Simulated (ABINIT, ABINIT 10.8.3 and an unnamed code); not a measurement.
## Cs2SnBr6 (Fm-3m): one GW calculation in two programs

At matched settings, how closely do two programs agree for Cs2SnBr6 (Fm-3m)?

Main program and level: ABINIT 10.8.3 and the unnamed code; LDA and many-body steps on it, plane waves.

### Step 1. Starting point

Symmetry: Fm-3m, No. 225, cubic system. Conventional cell: a = 10.986 Å, b = 10.986 Å, c = 10.986 Å, α = 90.00°, β = 90.00°, γ = 90.00°. Nearest to Cs lie 12 Br at 3.89 Å. Nearest to Sn lie 6 Br at 2.63 Å. Br has 1 Sn at 2.63 Å and 4 Cs at 3.89 Å nearest. Farther neighbours and most contacts between anions are not listed.

The cell and positions are those that the Materials Project relaxed with its own functionals (PBE, PBE+U or r2SCAN), kept fixed. Spin-orbit coupling is left out unless a step names it.

### Step 2. Empty states on the mesh, 2×2×2 mesh, 352 bands

This step: ABINIT 10.8.3; DFT, LDA, plane waves, norm-conserving pseudopotentials.

The sums over transitions need many empty states on a uniform mesh; this step solves for them.

run.abi

```
acell 3*1.0 Angstrom
rprim 
  -0.000000000000 5.493141607300 5.493141607300
  5.493141607300 0.000000000000 5.493141607300
  5.493141607300 5.493141607300 0.000000000000
ntypat 3
znucl 55 50 35
natom 9
typat 1 1 2 3 3 3 3 3 3
xred 
  0.750000000000 0.750000000000 0.750000000000
  0.250000000000 0.250000000000 0.250000000000
  0.000000000000 0.000000000000 0.000000000000
  0.239351610000 0.239351610000 0.760648390000
  0.760648390000 0.760648390000 0.239351610000
  0.760648390000 0.239351610000 0.239351610000
  0.239351610000 0.760648390000 0.239351610000
  0.239351610000 0.760648390000 0.760648390000
  0.760648390000 0.239351610000 0.760648390000
pp_dirpath "pseudos"
pseudos "Cs.upf, Sn.upf, Br.upf"
ecut 38
ngkpt 2 2 2
nshiftk 1
shiftk 0 0 0
kptopt 1
chksymbreak 0
iscf -2
irdden 1
istwfk *1
nband 352
nbdbuf 32
tolwfr 1e-09
nstep 60
prtvol 0
indata_prefix "in"
outdata_prefix "out"
tmpdata_prefix "tmp"
```

The run is started by

```bash
$ OMP_NUM_THREADS=2 mpirun -n 3 abinit run.abi > log
```

Numbers of over 12 decimals in the logs are rounded to 6 here.

The log of the run:

```text
.Version 10.8.3 of ABINIT. v10.8.2 released Aug 2026.

 Symmetries : space group Fm -3 m (#225); Bravais cF (face-center cubic)
[... echo of the input left out ...]
== DATASET  1 ==================================================================
-   mpi_nproc: 3, omp_nthreads: 2 (-1 if OMP is not activated)

--- !DatasetInfo
iteration_state: {dtset: 1, }
dimensions: {natom: 9, nkpt: 3, mband: 352, nsppol: 1, nspinor: 1, nspden: 1, mpw: 25101, }
cutoff_energies: {ecut:  38.0, pawecutdg:  -1.0, }
[...]
1.72941    1.72944    1.72944    1.72950    1.72960    1.73461    1.73532    1.73537
   1.73540    1.75490    1.75560    1.75590    1.76832    1.76976    1.77052    1.77579
 prteigrs : prtvol=0 or 1, do not print more k-points.

== END DATASET(S) ==============================================================
================================================================================

 -outvars: echo values of variables after computation  --------
            nband         352
             nkpt           3
          spgroup         225
 [... the other variables as echoed above ...]

 Calculation completed.
```

Numbers from this step:

| Item | Value |
| --- | --- |
| gap | 1.216 eV |
| k of the valence top | 0, 0, 0 |
| k of the conduction bottom | 0, 0, 0 |
| least direct gap | 1.216 eV |
| k points computed | 3 |
| lowest point of the top converged band, above the valence top | 43.19 eV |

On this mesh the gap is 1.216 eV.

The density comes from a self-consistent run that is not shown.

### Step 3. Screening, 2×2×2 mesh, 172 bands, screening to 141.5 eV

The RPA dielectric matrix is built and inverted for each q.

This step: RPA screening on LDA, plane waves, norm-conserving pseudopotentials.

run.abi: that of step 2 with these lines changed.

```diff
@@ -27,10 +27,11 @@
 chksymbreak 0
-iscf -2
-irdden 1
 istwfk *1
-nband 352
-nbdbuf 32
-tolwfr 1e-09
-nstep 60
-prtvol 0
+occopt 1
+irdwfk 1
+optdriver 3
+nband 172
+ecuteps 5.2
+inclvkb 2
+awtr 1
+symchi 1
 indata_prefix "in"
```

The run is started by

```bash
$ OMP_NUM_THREADS=1 mpirun -n 8 abinit run.abi > log
```

The log of the run:

```text
.Version 10.8.3 of ABINIT. v10.8.2 released Aug 2026.

 Symmetries : space group Fm -3 m (#225); Bravais cF (face-center cubic)
[... echo of the input left out ...]
== DATASET  1 ==================================================================
-   mpi_nproc: 8, omp_nthreads: 1 (-1 if OMP is not activated)

--- !DatasetInfo
iteration_state: {dtset: 1, }
dimensions: {natom: 9, nkpt: 3, mband: 172, nsppol: 1, nspinor: 1, nspden: 1, mpw: 25101, }
cutoff_energies: {ecut:  38.0, pawecutdg:  -1.0, }
electrons: {nelect:   1.42000000E+02, charge:   0.00000000E+00, occopt:   1.00000000E+00, tsmear:   1.00000000E-02, }

 SCREENING: Calculation of the susceptibility and dielectric matrices

 Based on a program developped by R.W. Godby, V. Olevano, G. Onida, and L. Reining.
 Incorporated in ABINIT by V. Olevano, G.-M. Rignanese, and M. Torrent.
.Using double precision arithmetic ; gwpc =  8

[... cell and pseudopotentials left out ...]
--------------------------------------------------------------------------------

 ==== K-mesh for the wavefunctions ====
 Number of points in the irreducible wedge :     3
[... list of points left out ...]
 Together with 48 symmetry operations and time-reversal symmetry
 yields     8 points in the full Brillouin Zone.

 ==== Q-mesh for the screening function ====
 Number of points in the irreducible wedge :     3
[... list of points left out ...]
 Together with 48 symmetry operations and time-reversal symmetry
 yields     8 points in the full Brillouin Zone.

 setmesh: FFT mesh size selected  =    60x   60x   60
          total number of points  =       216000

 vcoul_init : cutoff-mode = AUXILIARY_FUNCTION
 q-points for optical limit:   1
     1)      0.000010    0.000020    0.000030

- screening: taking advantage of time-reversal symmetry
- Maximum band index for partially occupied states nbvw = 71
- Remaining bands to be divided among processors   nbcw = 101
- Number of bands treated by each node ~12

 Number of electrons calculated from density =  142.0000; Expected =  142.0000
 average of density, n =  0.063475
 r_s =    1.5551
 omega_plasma =   24.3027 [eV]

 calculating chi0 at frequencies [eV] :
  1    0.000000E+00    0.000000E+00
  2    0.000000E+00    2.430274E+01

--------------------------------------------------------------------------------
  q-point number  1        q = ( 0.000000, 0.000000, 0.000000) [r.l.u.]
--------------------------------------------------------------------------------
[... chi0 elements left out ...]
 For q-point:  0.000010 0.000020 0.000030
  dielectric constant =   3.8927
  dielectric constant without local fields =   4.8373

  Average fulfillment of the sum rule on Im[epsilon] for q-point    1 :     30.75  [%]
[... wings left out ...]
  q-point number  2        q = ( 0.500000, 0.000000, 0.000000) [r.l.u.]
--------------------------------------------------------------------------------
[... chi0 elements left out ...]
  Average fulfillment of the sum rule on Im[epsilon] for q-point    2 :     34.98  [%]

 [... 1 further q-points ...]
```

Numbers from this step:

```
ε∞ with local fields, on this mesh, along the program's q direction : 3.893
the same without local fields                                       : 4.837
plasma frequency                                                    : 24.30 eV
plane waves in the screening matrix                                 : 1243
```

Local fields lower ε∞ by 20 %. On a Γ-centred mesh this coarse the value itself is usually too large, while a short band sum pulls it down.

### Step 4. ABINIT, norm-conserving, Godby-Needs plasmon pole

The self-energy is evaluated for the states that the input lists, and the levels follow from it, in one-shot runs by the linearised quasiparticle equation.

This step: G0W0 on LDA, plane waves, norm-conserving pseudopotentials.

run.abi: that of step 3 with these lines changed.

```diff
@@ -30,8 +30,15 @@
 irdwfk 1
-optdriver 3
+optdriver 4
 nband 172
+gwcalctyp 0
+ecutsigx 38
+symsigma 1
+nkptgw 1
+kptgw 
+  0.0000000000 0.0000000000 0.0000000000
+bdgw 
+  69 73
 ecuteps 5.2
-inclvkb 2
-awtr 1
-symchi 1
+irdscr 1
+ppmodel 1
 indata_prefix "in"
```

The log of the run:

```text
.Version 10.8.3 of ABINIT. v10.8.2 released Aug 2026.

 Symmetries : space group Fm -3 m (#225); Bravais cF (face-center cubic)
[... echo of the input left out ...]
== DATASET  1 ==================================================================
-   mpi_nproc: 8, omp_nthreads: 1 (-1 if OMP is not activated)

--- !DatasetInfo
iteration_state: {dtset: 1, }
dimensions: {natom: 9, nkpt: 3, mband: 172, nsppol: 1, nspinor: 1, nspden: 1, mpw: 25101, }
cutoff_energies: {ecut:  38.0, pawecutdg:  -1.0, }
electrons: {nelect:   1.42000000E+02, charge:   0.00000000E+00, occopt:   1.00000000E+00, tsmear:   1.00000000E-02, }

 SIGMA: Calculation of the GW corrections

 Based on a program developped by R.W. Godby, V. Olevano, G. Onida, and L. Reining.
 Incorporated in ABINIT by V. Olevano, G.-M. Rignanese, and M. Torrent.
.Using double precision arithmetic ; gwpc =  8

[... cell and pseudopotentials left out ...]
--------------------------------------------------------------------------------

 ==== K-mesh for the wavefunctions ====
 Number of points in the irreducible wedge :     3
[... list of points left out ...]
 Together with 48 symmetry operations and time-reversal symmetry
 yields     8 points in the full Brillouin Zone.

 ==== Q-mesh for screening function ====
 Number of points in the irreducible wedge :     3
[... list of points left out ...]
 Together with 48 symmetry operations and time-reversal symmetry
 yields     8 points in the full Brillouin Zone.

 vcoul_init : cutoff-mode = AUXILIARY_FUNCTION
 q-points for optical limit:   1
     1)      0.000010    0.000020    0.000030
 setmesh: FFT mesh size selected  =    81x   81x   81
          total number of points  =       531441

 Number of electrons calculated from density =  142.0000; Expected =  142.0000
 average of density, n =  0.063475
 r_s =    1.5551
 omega_plasma =   24.3027 [eV]

 === KS Band Gaps ===
  >>>> For spin  1
   Minimum direct gap =   1.2163 [eV], located at k-point      :   0.0000  0.0000  0.0000
   Fundamental gap    =   1.2163 [eV], Top of valence bands at :   0.0000  0.0000  0.0000
                                       Bottom of conduction at :   0.0000  0.0000  0.0000
 SIGMA fundamental parameters:
 PLASMON POLE MODEL  1
 number of plane-waves for SigmaX                25101
 number of plane-waves for SigmaC and W           1243
 number of plane-waves for wavefunctions         25101
 number of bands                                   172
 number of independent spin polarizations            1
 number of spinorial components                      1
 number of k-points in IBZ                           3
 number of q-points in IBZ                           3
 number of symmetry operations                      48
 number of k-points in BZ                            8
 number of q-points in BZ                            8
 number of frequencies for dSigma/dE                 9
 frequency step for dSigma/dE [eV]                0.25
 number of omega for Sigma on real axis              0
 max omega for Sigma on real axis  [eV]           0.00
 zcut for avoiding poles [eV]                     0.10

 EPSILON^-1 parameters (SCR file):
 dimension of the eps^-1 matrix on file           1243
 dimension of the eps^-1 matrix used              1243
 number of plane-waves for wavefunctions         25101
 number of bands                                   172
 number of q-points in IBZ                           3
 number of frequencies                               2
 number of real frequencies                          1
 number of imag frequencies                          1

 matrix elements of self-energy operator (all in [eV])

 Perturbative Calculation

--- !SelfEnergy_ee
iteration_state: {dtset: 1, }
kpoint     : [   0.000,    0.000,    0.000, ]
spin       : 1
KS_gap     :    1.216
QP_gap     :    3.866
Delta_QP_KS:    2.649
data: !SigmaeeData |
     Band     E0 <VxcDFT>   SigX SigC(E0)      Z dSigC/dE  Sig(E)    E-E0       E
       69   0.544 -15.192 -19.819   3.088   0.809  -0.237 -16.437  -1.245  -0.701
       70   0.544 -15.192 -19.819   3.088   0.809  -0.237 -16.437  -1.245  -0.701
       71   0.544 -15.192 -19.819   3.088   0.809  -0.237 -16.437  -1.245  -0.701
       72   1.760 -13.615 -10.647  -1.273   0.829  -0.207 -12.210   1.404   3.164
       73   5.231  -8.087  -3.844  -2.672   0.861  -0.161  -6.734   1.353   6.584

== END DATASET(S) ==============================================================
================================================================================

 -outvars: echo values of variables after computation  --------
           etotal      0.0000000000E+00
            nband         172
             nkpt           3
          spgroup         225
 [... the other variables as echoed above ...]

 Calculation completed.
```

This step gave:

- G0W0 gap on the points computed: 3.865 eV
- starting gap on the mesh: 1.216 eV
- k of the valence top: 0, 0, 0
- k of the conduction bottom: 0, 0, 0
- Z at the valence top: 0.809
- Z at the conduction bottom: 0.829
- least direct G0W0 gap on the computed points: 3.865 eV

The gap on the mesh goes from 1.22 eV to 3.87 eV, a correction of +2.65 eV.

### Step 5. The unnamed code, norm-conserving, Godby-Needs plasmon pole

This step: unnamed code; G0W0 on LDA, plane waves, norm-conserving pseudopotentials.

Now the one-shot GW correction: screening in the RPA, then the self-energy of the levels asked for.

input.yaml

```yaml
crystal:
  lattice:
    - [0.0, 5.4931416073, 5.4931416073]
    - [5.4931416073, 0.0, 5.4931416073]
    - [5.4931416073, 5.4931416073, 0.0]
  atoms:
    - { symbol: Cs, position: [0.75, 0.75, 0.75] }
    - { symbol: Cs, position: [0.25, 0.25, 0.25] }
    - { symbol: Sn, position: [0.0, 0.0, 0.0] }
    - { symbol: Br, position: [0.23935161, 0.23935161, 0.76064839] }
    - { symbol: Br, position: [0.76064839, 0.76064839, 0.23935161] }
    - { symbol: Br, position: [0.76064839, 0.23935161, 0.23935161] }
    - { symbol: Br, position: [0.23935161, 0.76064839, 0.23935161] }
    - { symbol: Br, position: [0.23935161, 0.76064839, 0.76064839] }
    - { symbol: Br, position: [0.76064839, 0.23935161, 0.76064839] }
kpoints:
  mp_grid: { grid: [2, 2, 2] }
hamiltonian:
  xc: lda
  pseudopotentials: { kind: nc, accuracy: stringent }
scf:
  occupations: { method: fixed }
gw:
  n_empty_bands: 101
  ecut_chi: 141.5
  qp_bands: [v2, c2]
  qp_kpoints: [[0.0, 0.0, 0.0]]
  screening: { model: godby_needs }
  pair_densities: pseudo
  plasmon_pole_fit_frequency: 24.3027
basis:
  ecutwfc: 1034.03
```

The run is started by

```bash
$ dft run input.yaml --threads 8 --pin off --max-ram 14745MiB --backend cpu --events-out ev --progress --plain --runs-dir out
```

The log of the run:

```text
Warning: basis.ecutwfc = 1034.03 eV is below the records' recommended 1387.780699 eV, and the density's cutoff is lower with it unless basis.ecutrho_ratio is high enough to keep the records' density cutoff: compare with a run at a higher cutoff
Engine: dft, aarch64-unknown-linux-gnu
Pseudopotentials: kind: nc
Pseudopotential: Cs, nc, valence charge 9, recommended cutoff 653.07327 eV (normal), Cs.nc.paw (PseudoDojo's, or run here from an input of PseudoDojo's; its table is named by hamiltonian.pseudopotentials.accuracy)
Pseudopotential: Sn, nc, valence charge 22, recommended cutoff 1387.780699 eV (normal), Sn.nc.paw (PseudoDojo's, or run here from an input of PseudoDojo's; its table is named by hamiltonian.pseudopotentials.accuracy)
Pseudopotential: Br, nc, valence charge 17, recommended cutoff 1034.032677 eV (normal), Br.nc.paw (PseudoDojo's, or run here from an input of PseudoDojo's; its table is named by hamiltonian.pseudopotentials.accuracy)
Functional definition: SPW92
  exchange = slater_x
  correlation = pw_c
Crystal: 9 atoms, lattice volume = 331.507 Å³
Basis set: ecut = 1034.03 eV, 25101 PW (Γ)
Bands: 86, of which v1, the nominal top of the filled ones, is band 71 counted from 1 (70 counted from 0)
Symmetry: 48 space group operations
Space group: Fm-3m (ITA 225), of the structure as read, at distance tolerance 6.9e-5 Å
k-points: 3 of 8
Non-local potential: Cs, projectors of the file, l = 0: 2, l = 1: 2, l = 2: 2, l = 3: 2
Non-local potential: Sn, projectors of the file, l = 0: 2, l = 1: 2, l = 2: 2
Non-local potential: Br, projectors of the file, l = 0: 2, l = 1: 2, l = 2: 2
Initial density: superposition of atomic densities (chi_scale 0.1, normalization cell, long waves kept (reshape's long-wave potential 0.01 eV rms))
Initial wavefunctions: pseudopotential atomic-orbital guess
Functional: x = slater, c = lda
SCF iter   1: F=—  HF=-30170.330483 eV  |F-HF|=—  |Δ(HF+E_count)|=         —  Δρ=5.93e-2  dr2=2.07e1  ethr=3.10e-3  ⟨swp⟩=5.7  Hψ=920  notcnv=0  defer=33
preconditioner: auto → Resta (q_TF=auto, 2.369 Å⁻¹)  ε∞=3.2  [insulator: Δε(μ)=0.755 eV  Ē_g=10.612 eV  n_scr=64 (ndim 8)  ℏωp=15.8 eV  f_vac=0.088  ε∞_Penn≈3.2]
SCF iter   2: F=—  HF=-30163.636973 eV  |F-HF|=—  |Δ(HF+E_count)|=    6.69e0  Δρ=1.75e-2  dr2=2.18e0  ethr=3.10e-3  ⟨swp⟩=4.0  Hψ=571  notcnv=0  defer=26
SCF iter   3: F=—  HF=-30162.711767 eV  |F-HF|=—  |Δ(HF+E_count)|=   9.25e-1  Δρ=6.12e-3  dr2=3.89e-1  ethr=1.53e-3  ⟨swp⟩=3.0  Hψ=388  notcnv=0  defer=37
SCF iter   4: F=—  HF=-30162.512288 eV  |F-HF|=—  |Δ(HF+E_count)|=   1.99e-1  Δρ=2.01e-3  dr2=2.50e-2  ethr=2.74e-4  ⟨swp⟩=3.3  Hψ=436  notcnv=0  defer=38
SCF iter   5: F=—  HF=-30162.504517 eV  |F-HF|=—  |Δ(HF+E_count)|=   7.77e-3  Δρ=6.62e-4  dr2=1.47e-3  ethr=1.76e-5  ⟨swp⟩=3.0  Hψ=427  notcnv=0  defer=38
SCF iter   6: F=—  HF=-30162.504601 eV  |F-HF|=—  |Δ(HF+E_count)|=   8.38e-5  Δρ=1.08e-4  dr2=6.65e-5  ethr=1.04e-6  ⟨swp⟩=2.0  Hψ=451  notcnv=0  defer=38
SCF iter   7: F=—  HF=-30162.504634 eV  |F-HF|=—  |Δ(HF+E_count)|=   3.32e-5  Δρ=5.35e-5  dr2=8.31e-6  ethr=4.69e-8  ⟨swp⟩=2.7  Hψ=463  notcnv=0  defer=38
SCF iter   8: F=—  HF=-30162.504637 eV  |F-HF|=—  |Δ(HF+E_count)|=   2.81e-6  Δρ=2.00e-5  dr2=9.24e-7  ethr=5.85e-9  ⟨swp⟩=2.0  Hψ=441  notcnv=0  defer=38
SCF iter   9: F=-30162.504637 eV  HF=-30162.504637 eV  |F-HF|=9.89e-9  |Δ(HF+E_count)|=   9.39e-8  Δρ=4.07e-6  dr2=3.75e-8  ethr=7.04e-11  ⟨swp⟩=15.7  Hψ=1760  notcnv=0
SCF 1 converged in 9 iterations: F = -30162.504637 eV  dr2 = 3.75e-8
NSCF: frozen V_eff on 3 k-points
G₀W₀ screening: q 1/3
[... further progress lines ...]
NSCF: frozen V_eff on 1 k-points
NSCF: frozen V_eff on 1 k-points
SCF converged after 9 iterations
Free energy (F): -30162.504637 eV
Harris-Foulkes:  -30162.504637 eV  (|F-HF|=9.89e-9)
Internal energy: -30162.504637 eV  (E = F + TS)
E sigma→0 (E₀):  -30162.504637 eV
Fermi energy:    3.708407 eV
--- Per-component energies (eV) ---
  E_band       = -4374.112023
  E_kinetic    = 15309.092663
  E_local      = -29760.745082  (includes V_loc(G=0)·N_el)
  E_nonlocal   = -8849.362899
  E_hartree    = 11396.798496
  E_xc         = -5466.628216
  E_vxc        = -3866.689296  (∫ρ·V_xc dr)
  E_ewald      = -12791.659599
  E_smearing   = -0.000000  (= −TS)
  E_closure    = 0.000000  (closes the sum)
  Σ components = -30162.504637   (vs F -30162.504637, Δ=0.00e0)
--- Band table (eV) ---
  k-point 0: bands = [... 67 lower, 3.2942, 3.7084, 3.7084, 3.7084, 4.9157, 8.3854, 8.7245, 8.7245, ... 11 higher]
  k-point 1: bands = [... 67 lower, 3.2583, 3.4519, 3.4656, 3.4656, 5.7844, 8.3804, 9.6758, 9.9144, ... 11 higher]
  k-point 2: bands = [... 67 lower, 3.0365, 3.0738, 3.0738, 3.6871, 6.0285, 9.5057, 9.5057, 9.8358, ... 11 higher]
--- G₀W₀: ω_p = 24.3027 eV, 8 q-points, 101 empty bands' worth ---
  eigenvalues of the whole cell's RPA ε∞ on this k-mesh (on a slab, of 1 + 4πα/V) = 3.8127, 3.8127, 3.8127; static W/v taken at q = 0 is 0.262284
  GN-PPA: 4481296/12703717 pairs with Re ω̃² < 0 across q-mesh
    ik  band        ε_KS         Σx   Σc(E_QP)       V_xc       Z   E_QP_lin       E_QP  E_QP is
     0    70      3.7084   -20.2968     3.6542   -15.1881  0.8020     2.2339     2.2539  root
     0    71      3.7084   -20.2968     3.6542   -15.1881  0.8020     2.2339     2.2539  root
     0    72      4.9157   -10.6451    -1.7263   -13.6097  0.8207     6.1588     6.1540  root
     0    73      8.3854    -3.8468    -3.0587    -8.0886  0.8524     9.5749     9.5685  root
```

Run time: 18 s. Hardware: 8 threads; peak memory 2.1 GiB.

Reading the cycles: dr2 is the Hartree energy of the density residual (eV), the measure of convergence; HF is the Harris–Foulkes estimate of the energy, which meets the free energy F at convergence.

This step gave:

```yaml
g0w0_gap_on_the_points_computed: 3.900 eV
starting_gap_on_the_mesh: 1.207 eV
z_at_the_valence_top: 0.8020
z_at_the_conduction_bottom: 0.8207
k_of_the_valence_top: 0, 0, 0
k_of_the_conduction_bottom: 0, 0, 0
gap_by_the_linearised_equation: 3.925 eV
```

Against G0W0 in ABINIT (2×2×2 mesh, 172 bands, screening to 141.5 eV, Godby-Needs plasmon pole), the gap moves by +0.035 eV.

(Part 1 of 2 ends here.)

[Paths, hosts, dates, memory and timing lines, banners, echoed tables and standing remarks are left out of the program output.]

[Logs are printed without paths, hosts, clocks, repeated set-up lines and the standing remarks that a program may print on its own settings, such as how far it seeks lower states.]

[Runs of the session that timed out or met a known fault of the program may be left out.]

[Hosts, paths, dates, database ids (printed as entryN), source tags and the programs' standing remarks are cut or masked in the printed files.]

[G0W0 gaps are taken among the corrected bands and points alone; a level outside them can change the order at an edge.]

[Where the unnamed code stands beside ABINIT at settings called matched, ABINIT's density can come from a denser mesh and the files from another edition; pairs whose starting gaps differed by over 0.03 eV were left out, so agreement reads better than it is.]
